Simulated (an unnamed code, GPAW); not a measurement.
**Mn²⁺ on a Zn site in ZnGeAs2: a ladder of calculations**

What g values does Mn²⁺ on a Zn site in ZnGeAs2 have, along which axes, and how far do they hang on the level of theory?

Program: the unnamed code. Level of theory: DFT, PBE+U, plane-wave PAW, PAW set soft_2, collinear spin, scalar-relativistic. Results are calculated unless marked as measured.

This is a report of a sequence of runs, with most program output left out.

The database entry behind the starting cell differs from later determinations by our own check (old inner coordinate), so it need not match the best structure at ambient conditions.

## Step 1: Starting point

The cell holds 16 atoms: 1 Mn, 8 As, 4 Ge and 3 Zn. Its edges and angles: a = 5.670 Å, b = 5.670 Å, c = 11.150 Å, α = 90.0°, β = 90.0°, γ = 90.0°. It derives from ZnGeAs2. Nearest the centre at fractional (0.500, 0.000, 0.250): Mn1 at 0.00 Å, As2 at 2.49 Å, As7 at 2.49 Å, As5 at 2.49 Å, As8 at 2.49 Å, Ge12 at 3.98 Å, Ge13 at 3.98 Å, Zn15 at 3.98 Å.

## Step 2: Relaxation

Bond lengths round the centre set its levels, so the positions are relaxed before any magnetic property is read; the host's cell is kept.

The input, input.yaml:

```yaml
crystal:
  lattice:
    - [-5.67, 0.0, 0.0]
    - [0.0, 5.67, 0.0]
    - [0.0, 0.0, -11.15]
  atoms:
    - { symbol: Mn, position: [0.5, 0.0, 0.25], spin: 5.0 }
    - { symbol: As, position: [0.25, 0.264, 0.125] }
    - { symbol: As, position: [0.75, 0.764, 0.625] }
    - { symbol: As, position: [0.264, 0.75, 0.875] }
    - { symbol: As, position: [0.764, 0.25, 0.375] }
    - { symbol: As, position: [0.25, 0.236, 0.625] }
    - { symbol: As, position: [0.75, 0.736, 0.125] }
    - { symbol: As, position: [0.236, 0.75, 0.375] }
    - { symbol: As, position: [0.736, 0.25, 0.875] }
    - { symbol: Ge, position: [0.0, 0.5, 0.25] }
    - { symbol: Ge, position: [0.5, 0.0, 0.75] }
    - { symbol: Ge, position: [0.5, 0.5, 0.0] }
    - { symbol: Ge, position: [0.0, 0.0, 0.5] }
    - { symbol: Zn, position: [0.0, 0.5, 0.75] }
    - { symbol: Zn, position: [0.5, 0.5, 0.5] }
    - { symbol: Zn, position: [0.0, 0.0, 0.0] }
magnetization:
  spin_polarized: true
kpoints:
  mp_grid: { grid: [2, 2, 1] }
scf:
  lower_state_search: "off"
  occupations: { method: fermi_dirac, width: 0.01 }
hamiltonian:
  xc: pbe
  hubbard:
    sites: [{ species: Mn, l: d, u_eff: 4 }]
    projectors: ortho-atomic
output:
  forces: true
relax:
  f_tol: 0.03
  max_steps: 40
```

The run is started by

```sh
$ dft run input.yaml --threads 4 --pin off --max-ram 16384MiB --backend cpu --events-out ev --progress --plain --runs-dir out
```

Run time: 20 s. Hardware: 4 threads of Arm Neoverse V1, shared host; peak memory 1.3 GiB; 76 s of CPU time.

Relaxation path:

```
step  energy less that of the first step (eV)  largest force component (eV/Å)
   1                                   0.0000                          0.7440
   2                                  -0.1641                          0.1267
   3                                  -0.1693                          0.0289
   4                                  -0.1693                          0.0288
```

Forces are held to the 4 operations that the run works with; a distortion that breaks them can't arise in this run.

The atoms that moved most (Å):

```
atom      dx      dy      dz  length
 As9  -0.068  -0.006   0.011   0.070
 As4   0.068   0.006   0.011   0.070
 As3   0.006  -0.068  -0.011   0.070
 As6  -0.006   0.068  -0.011   0.070
 As5   0.034   0.029  -0.040   0.060
 As8  -0.034  -0.029  -0.040   0.060
 As2   0.029  -0.034   0.040   0.060
 As7  -0.029   0.034   0.040   0.060
```

The relaxation ends 11 meV an atom lower, with a largest force component of 0.029 eV/Å.

## Step 3: The main run

One collinear run gives the spin density; a second pass then couples the two spin channels by spin-orbit coupling for several directions of the moment, which gives orbital moments and direction energies. U = 4 eV on Mn (orthogonalised atomic projectors) is meant to offset the tendency of semilocal functionals to spread the spin.

The input, input.yaml:

```yaml
crystal:
  lattice:
    - [-5.67, 0.0, 0.0]
    - [0.0, 5.67, 0.0]
    - [0.0, 0.0, -11.15]
  atoms:
    - { symbol: Mn, position: [0.5, 0.0, 0.25], spin: 4.23 }
    - { symbol: As, position: [0.2448423682, 0.2580529722, 0.1213818907] }
    - { symbol: As, position: [0.74901066, 0.7519234605, 0.6259511772] }
    - { symbol: As, position: [0.2519234605, 0.75098934, 0.8740488228] }
    - { symbol: As, position: [0.7580529722, 0.2551576318, 0.3786181093] }
    - { symbol: As, position: [0.25098934, 0.2480765395, 0.6259511772] }
    - { symbol: As, position: [0.7551576318, 0.7419470278, 0.1213818907] }
    - { symbol: As, position: [0.2419470278, 0.7448423682, 0.3786181093] }
    - { symbol: As, position: [0.7480765395, 0.24901066, 0.8740488228] }
    - { symbol: Ge, position: [0.0, 0.5, 0.25] }
    - { symbol: Ge, position: [0.5, 0.0, 0.75] }
    - { symbol: Ge, position: [0.5, 0.5, -0.0022318586] }
    - { symbol: Ge, position: [0.0, 0.0, 0.5022318586] }
    - { symbol: Zn, position: [0.0, 0.5, 0.75] }
    - { symbol: Zn, position: [0.5, 0.5, 0.501774415] }
    - { symbol: Zn, position: [0.0, 0.0, -0.001774415] }
magnetization:
  spin_polarized: true
kpoints:
  mp_grid: { grid: [3, 3, 2] }
scf:
  lower_state_search: "off"
  occupations: { method: fermi_dirac, width: 0.01 }
hamiltonian:
  xc: pbe
  hubbard:
    sites: [{ species: Mn, l: d, u_eff: 4 }]
    projectors: ortho-atomic
output:
  forces: true
  eigenstates:
    nscf_kmesh: { grid: [3, 3, 2] }
    top_band: c131
    magnetocrystalline_anisotropy:
      directions: [[1, 0, 0], [0, 1, 0], [0, 0, 1], [1, 1, 0], [1, 0, 1], [0, 1, 1]]
# [... lines on directions and stored grids left out ...]
```

Wall time 4.2 min (4 threads); peak memory 2.9 GiB; 17 min of CPU time.

The cell carries 5.00 μB, S = 5/2. Mn (atom 1) has 4 As at 2.51 Å round it and 4.27 μB in its sphere.

The spin-orbit pass, by direction of the magnetisation (its table summed over the atoms):

```
direction  energy (meV)  orbital moment (μB)  on atom 1 (μB)
  [1 0 0]        0.0000               0.0024          0.0034
  [0 1 0]        0.0000               0.0024          0.0034
  [0 0 1]       -0.0365               0.0027          0.0044
  [1 1 0]        0.0001               0.0024          0.0034
  [1 0 1]       -0.0183               0.0026          0.0039
  [0 1 1]       -0.0183               0.0026          0.0039
```

With g(n) = 2.0023 + L(n)/S, L and S summed over the cell's ions (S = 5/2), fitted to a symmetric tensor and averaged over the point group, the principal values are:

g = 2.0033, isotropic.

The direction energies, fitted to a tensor and divided by S(S − 1/2), give D = -0.0588 cm⁻¹ (-1.76 GHz).

## Step 4: Levels and settings side by side

No level is known beforehand to be right for these quantities, so the functional, U, numerical settings and the datasets are varied. All functionals run on PAW datasets made for PBE. Left out: PBE and LDA, where the moment isn't a whole number.

Times are on 4 threads of Arm Neoverse V1, shared host.

```
                                 run   mesh     time  moment (μB)      g₁      g₂      g₃  D (MHz)
                       PBE+U Mn 4 eV  3×3×2  4.2 min         5.00  2.0033  2.0033  2.0034    -1763
                       PBE+U Mn 2 eV  3×3×2  4.3 min         5.00  2.0047  2.0047  2.0051    -3333
                       PBE+U Mn 6 eV  3×3×2  4.3 min         5.00  2.0023  2.0023  2.0023     -893
                              r2SCAN  3×3×2  3.9 min         5.00  2.0035  2.0035  2.0038    -3052
PBE+U Mn 4 eV, 50 % more empty bands  3×3×2  5.1 min         5.00  2.0031  2.0031  2.0032    -1771
        PBE+U Mn 4 eV, cutoff 750 eV  3×3×2  6.7 min         5.00  2.0033  2.0033  2.0034    -1762
                    PBEsol+U Mn 4 eV  3×3×2  4.3 min         5.00  2.0030  2.0030  2.0034     -581
         PBE+U Mn 4 eV, JTH datasets  3×3×2   11 min         5.00  2.0035  2.0035  2.0037    -1666
```

## Step 5: A poor choice and what it does

One setting is now spoilt on purpose, to see whether the program objects and how far the results move.

input.yaml: that of step 3 with these lines changed.

```diff
@@ -28,3 +28,3 @@
   lower_state_search: "off"
-  occupations: { method: fermi_dirac, width: 0.01 }
+  occupations: { method: fermi_dirac, width: 0.4 }
 hamiltonian:
@@ -41,2 +41 @@
       directions: [[1, 0, 0], [0, 1, 0], [0, 0, 1], [1, 1, 0], [1, 0, 1], [0, 1, 1]]
-# [... lines on directions and stored grids left out ...]
```

Run time: 4.4 min. Hardware: 4 threads; peak memory 2.7 GiB.

The run ends without an error, and it is unsound (the smearing spills electrons over the gap and shrinks the moment): the cell's moment is 4.68 μB where the sound run has 5.00 and g averages 2.0033 against 2.0033. The fix: use a width of about 0.01 eV.

## Step 6: Outcome

```json
{
 "spin": "S = 5/2 on Mn (as for Mn²⁺ high-spin d⁵), 4 As at 2.51 Å",
 "g": "2.0033 (mean; the three values lie within 0.0002)",
 "D": "-0.0588 cm⁻¹ (-1.76 GHz)"
}
```

In words: Mn²⁺ on a Zn site in ZnGeAs2 has S = 5/2 and g = 2.0033 (mean; the three values lie within 0.0002), with D = -0.0588 cm⁻¹ (-1.76 GHz) (PBE+U Mn 4 eV). The shift from the free-electron value is small, as for a half-filled shell without orbital momentum. D < 0: the spin prefers the main axis. The mean g shift is +0.002 at U = 2 eV, +0.001 at U = 4 eV and -0.000 at U = 6 eV. The changes tried in the number of bands and cutoff move g by 0.0002 at most. Over the unnamed-code levels the principal g values move by up to 0.0028. Other datasets (JTH, at their own cutoff of 1350 eV) move it by 0.0003. Over the levels whose D holds up it spans -0.111 cm⁻¹ (-3.33 GHz) to -581 MHz. Orbital moments are counted in the atomic spheres alone. One centre in a small periodic cell, at rest at 0 K.

Not shown: 2 runs that were refused and 1 run that did not converge.

[Logs are printed without paths, hosts, clocks, repeated set-up lines and the standing remarks that a program may print on its own settings, such as how far it seeks lower states.]

[Hosts, paths, dates, database ids (printed as entryN), source tags and the programs' standing remarks are cut or masked in the printed files.]
